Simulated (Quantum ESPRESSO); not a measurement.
# Collinear magnetic orders of KCo2Se2 with Quantum ESPRESSO, part 2 of 2

Aim: find out which collinear order of KCo2Se2 costs least.

Quantum ESPRESSO 7.5; LDA; plane waves with GBRV 1.5 LDA potentials, no spin-orbit coupling.

So far, absolute magnetization (μB): step 2 (run 1 (ferro ++)) 2.23.

## (4) Start 3: antiferro q=(0,0,1/2) +−+−

The cell is doubled to 10 atoms to hold this order. The wavevector q is in fractions of the reciprocal vectors of the crystal's primitive cell, as the cells of these inputs are built from it; moments change sign between cells as cos(2π q·R).

Contents of pw.in:

```
&CONTROL
  calculation = 'scf'
  prefix = 'pwscf'
  outdir = './tmp'
  pseudo_dir = './pseudo'
  disk_io = 'nowf'
/
&SYSTEM
  ibrav = 0
  nat = 10
  ntyp = 4
  ecutwfc = 40
  ecutrho = 280
  nbnd = 70
  occupations = 'smearing'
  smearing = 'fd'
  degauss = 0.00367493
  nspin = 2
  starting_magnetization(1) = 0
  starting_magnetization(2) = 0.1765
  starting_magnetization(3) = -0.1765
  starting_magnetization(4) = 0
/
&ELECTRONS
  conv_thr = 2d-08
  electron_maxstep = 150
  mixing_beta = 0.3
/
ATOMIC_SPECIES
K      39.0983 k_lda_v1.4.uspp.F.UPF
Co1    58.9332 co_lda_v1.2.uspp.F.UPF
Co2    58.9332 co_lda_v1.2.uspp.F.UPF
Se     78.9710 se_lda_v1.uspp.F.UPF
CELL_PARAMETERS angstrom
  -1.9488060000    1.9488060000    6.6702700000
   1.9488060000   -1.9488060000    6.6702700000
   3.8976120000    3.8976120000  -13.3405400000
ATOMIC_POSITIONS crystal
K       0.0000000000    0.0000000000    0.0000000000
K       0.0000000000    0.0000000000    0.5000000000
Co1     0.2500000000    0.7500000000    0.2500000000
Co2     0.2500000000    0.7500000000    0.7500000000
Co1     0.7500000000    0.2500000000    0.2500000000
Co2     0.7500000000    0.2500000000    0.7500000000
Se      0.3490740000    0.3490740000    0.0000000000
Se      0.3490740000    0.3490740000    0.5000000000
Se      0.6509260000    0.6509260000    0.0000000000
Se      0.6509260000    0.6509260000    0.5000000000
K_POINTS automatic
8 8 4 0 0 0
```

Command:

```bash
OMP_NUM_THREADS=1 mpirun -n 4 pw.x -nk 4 -in pw.in > pw.out
```

The program printed:

```text
     [... lines left out ...]
Program PWSCF v.7.5 starts
     [... lines left out ...]
     number of atoms/cell      =           10
     [... lines left out ...]
     number of electrons       =       110.00
     number of Kohn-Sham states=           70
     kinetic-energy cutoff     =      40.0000  Ry
     charge density cutoff     =     280.0000  Ry
     scf convergence threshold =      2.0E-08
     [... lines left out ...]
      8 Sym. Ops., with inversion, found ( 4 have fractional translation)
     [... lines left out ...]
     number of k points=    55  Fermi-Dirac smearing, width (Ry)=  0.0037
     [... lines left out ...]
     iteration # 20     ecut=    40.00 Ry     beta= 0.30
     [... lines left out ...]
     Magnetic moment per site  (integrated on atomic sphere of radius R)
     atom   1 (R=0.195)  charge=  8.0525  magn=  0.0000
     atom   2 (R=0.195)  charge=  8.0525  magn=  0.0000
     atom   3 (R=0.135)  charge= 15.3274  magn=  0.9754
     atom   4 (R=0.135)  charge= 15.3275  magn= -0.9729
     atom   5 (R=0.135)  charge= 15.3274  magn=  0.9754
     atom   6 (R=0.135)  charge= 15.3275  magn= -0.9729
     atom   7 (R=0.135)  charge=  3.3587  magn=  0.0001
     atom   8 (R=0.135)  charge=  3.3587  magn=  0.0001
     atom   9 (R=0.135)  charge=  3.3587  magn=  0.0001
     atom  10 (R=0.135)  charge=  3.3587  magn=  0.0001
     [... lines left out ...]
     the Fermi energy is     8.9500 ev
!    total energy              =   -1480.39235475 Ry
     estimated scf accuracy    <          9.3E-09 Ry
     smearing contrib. (-TS)   =      -0.00719632 Ry
     [... lines left out ...]
     total magnetization       =     0.01 Bohr mag/cell
     absolute magnetization    =     4.29 Bohr mag/cell
     convergence has been achieved in  20 iterations
```

It took 18 min on 4 MPI ranks of Arm Neoverse V2, shared host; peak memory 1.8 GiB; 72 min of CPU time.

Spin moment in the atom's sphere by atom:

```
atom  spin moment in the atom's sphere (μB)
  K1                                  0.000
  K2                                  0.000
 Co3                                  0.975
 Co4                                 -0.973
 Co5                                  0.975
 Co6                                 -0.973
 Se7                                  0.000
 Se8                                  0.000
 Se9                                  0.000
Se10                                  0.000
```

Numbers from this step:

| Item | Value |
| --- | --- |
| smearing term TS | 0.09791 eV |
| magnetization | 0.006 μB |
| absolute magnetization | 4.286 μB |
| final state | antiferromagnetic |

## (5) Run 4, typed as no spin polarisation

Contents of pw.in:

```
&CONTROL
  calculation = 'scf'
  prefix = 'pwscf'
  outdir = './tmp'
  pseudo_dir = './pseudo'
  disk_io = 'nowf'
/
&SYSTEM
  ibrav = 0
  nat = 5
  ntyp = 3
  ecutwfc = 40
  ecutrho = 280
  nbnd = 37
  occupations = 'smearing'
  smearing = 'fd'
  degauss = 0.00367493
/
&ELECTRONS
  conv_thr = 1d-08
  electron_maxstep = 150
  mixing_beta = 0.3
/
ATOMIC_SPECIES
K      39.0983 k_lda_v1.4.uspp.F.UPF
Co     58.9332 co_lda_v1.2.uspp.F.UPF
Se     78.9710 se_lda_v1.uspp.F.UPF
CELL_PARAMETERS angstrom
  -1.9488060000    1.9488060000    6.6702700000
   1.9488060000   -1.9488060000    6.6702700000
   1.9488060000    1.9488060000   -6.6702700000
ATOMIC_POSITIONS crystal
K       0.0000000000    0.0000000000    0.0000000000
Co      0.2500000000    0.7500000000    0.5000000000
Co      0.7500000000    0.2500000000    0.5000000000
Se      0.3490740000    0.3490740000    0.0000000000
Se      0.6509260000    0.6509260000    0.0000000000
K_POINTS automatic
8 8 8 0 0 0
```

The program printed:

```text
     [... lines left out ...]
Program PWSCF v.7.5 starts
     [... lines left out ...]
     number of atoms/cell      =            5
     [... lines left out ...]
     number of electrons       =        55.00
     number of Kohn-Sham states=           37
     kinetic-energy cutoff     =      40.0000  Ry
     charge density cutoff     =     280.0000  Ry
     scf convergence threshold =      1.0E-08
     [... lines left out ...]
     16 Sym. Ops., with inversion, found
     [... lines left out ...]
     number of k points=    59  Fermi-Dirac smearing, width (Ry)=  0.0037
     [... lines left out ...]
     iteration # 15     ecut=    40.00 Ry     beta= 0.30
     [... lines left out ...]
     the Fermi energy is     8.9479 ev
!    total energy              =    -740.19076269 Ry
     estimated scf accuracy    <          7.3E-09 Ry
     smearing contrib. (-TS)   =      -0.00571370 Ry
     [... lines left out ...]
     convergence has been achieved in  15 iterations
```

Run time: 1.7 min. Hardware: 4 MPI ranks; peak memory 0.62 GiB.

Read from the output:

| Item | Value |
| --- | --- |
| smearing term TS | 0.07774 eV |
| final state | non-magnetic (no spin polarisation) |

## (6) Ranking

An order is kept where moments of 0.15 μB or more survive with the typed signs; meshes match where a doubled cell samples the same k points as the first cell.

Orders:

```
                     start        final state  typed order kept  energy over the lowest (meV a seeded atom)  largest site moment (μB)  net moment (μB a cell of the first run)  mesh matched  CPU time (s)
                  ferro ++      ferromagnetic               yes                                           0                    0.9631                                    2.173           yes         983.2
              antiferro +-       non-magnetic                no                                       65.95                         0                                        0           yes          1637
antiferro q=(0,0,1/2) +-+-  antiferromagnetic               yes                                       29.11                    0.9754                                 0.002829           yes          4304
      no spin polarisation       non-magnetic                 -                                       65.95                         0                                        0           yes         409.2
```

## (7) Summary of results

| Item | Value |
| --- | --- |
| lowest state found | ferromagnetic (from ferro ++) |
| largest site moment | 0.963 μB |
| next state with moments | antiferromagnetic, 29.1 meV a seeded atom higher |
| state without moments | 65.9 meV a seeded atom higher |

In words: The smearing terms TS of the orders run from 15 to 24 meV a seeded atom, so the differences would change at a smaller width: an order with a larger TS is lowered more by the smearing. 1 start lost its moments. Only these 4 starts were compared; other wavevectors, canted and longer-period orders were not.

[Logs and program files are shortened in this print: banners, set-up blocks, solver, clock and traceback lines can be left out without a mark of their own.]

[Logs are printed without paths, hosts, clocks, repeated set-up lines and the standing remarks that a program may print on its own settings, such as how far it seeks lower states.]

[Hosts, paths, dates, database ids (printed as entryN), source tags and the programs' standing remarks are cut or masked in the printed files.]

[Where a cell is said to come from a database of computed structures, the database is the Materials Project.]
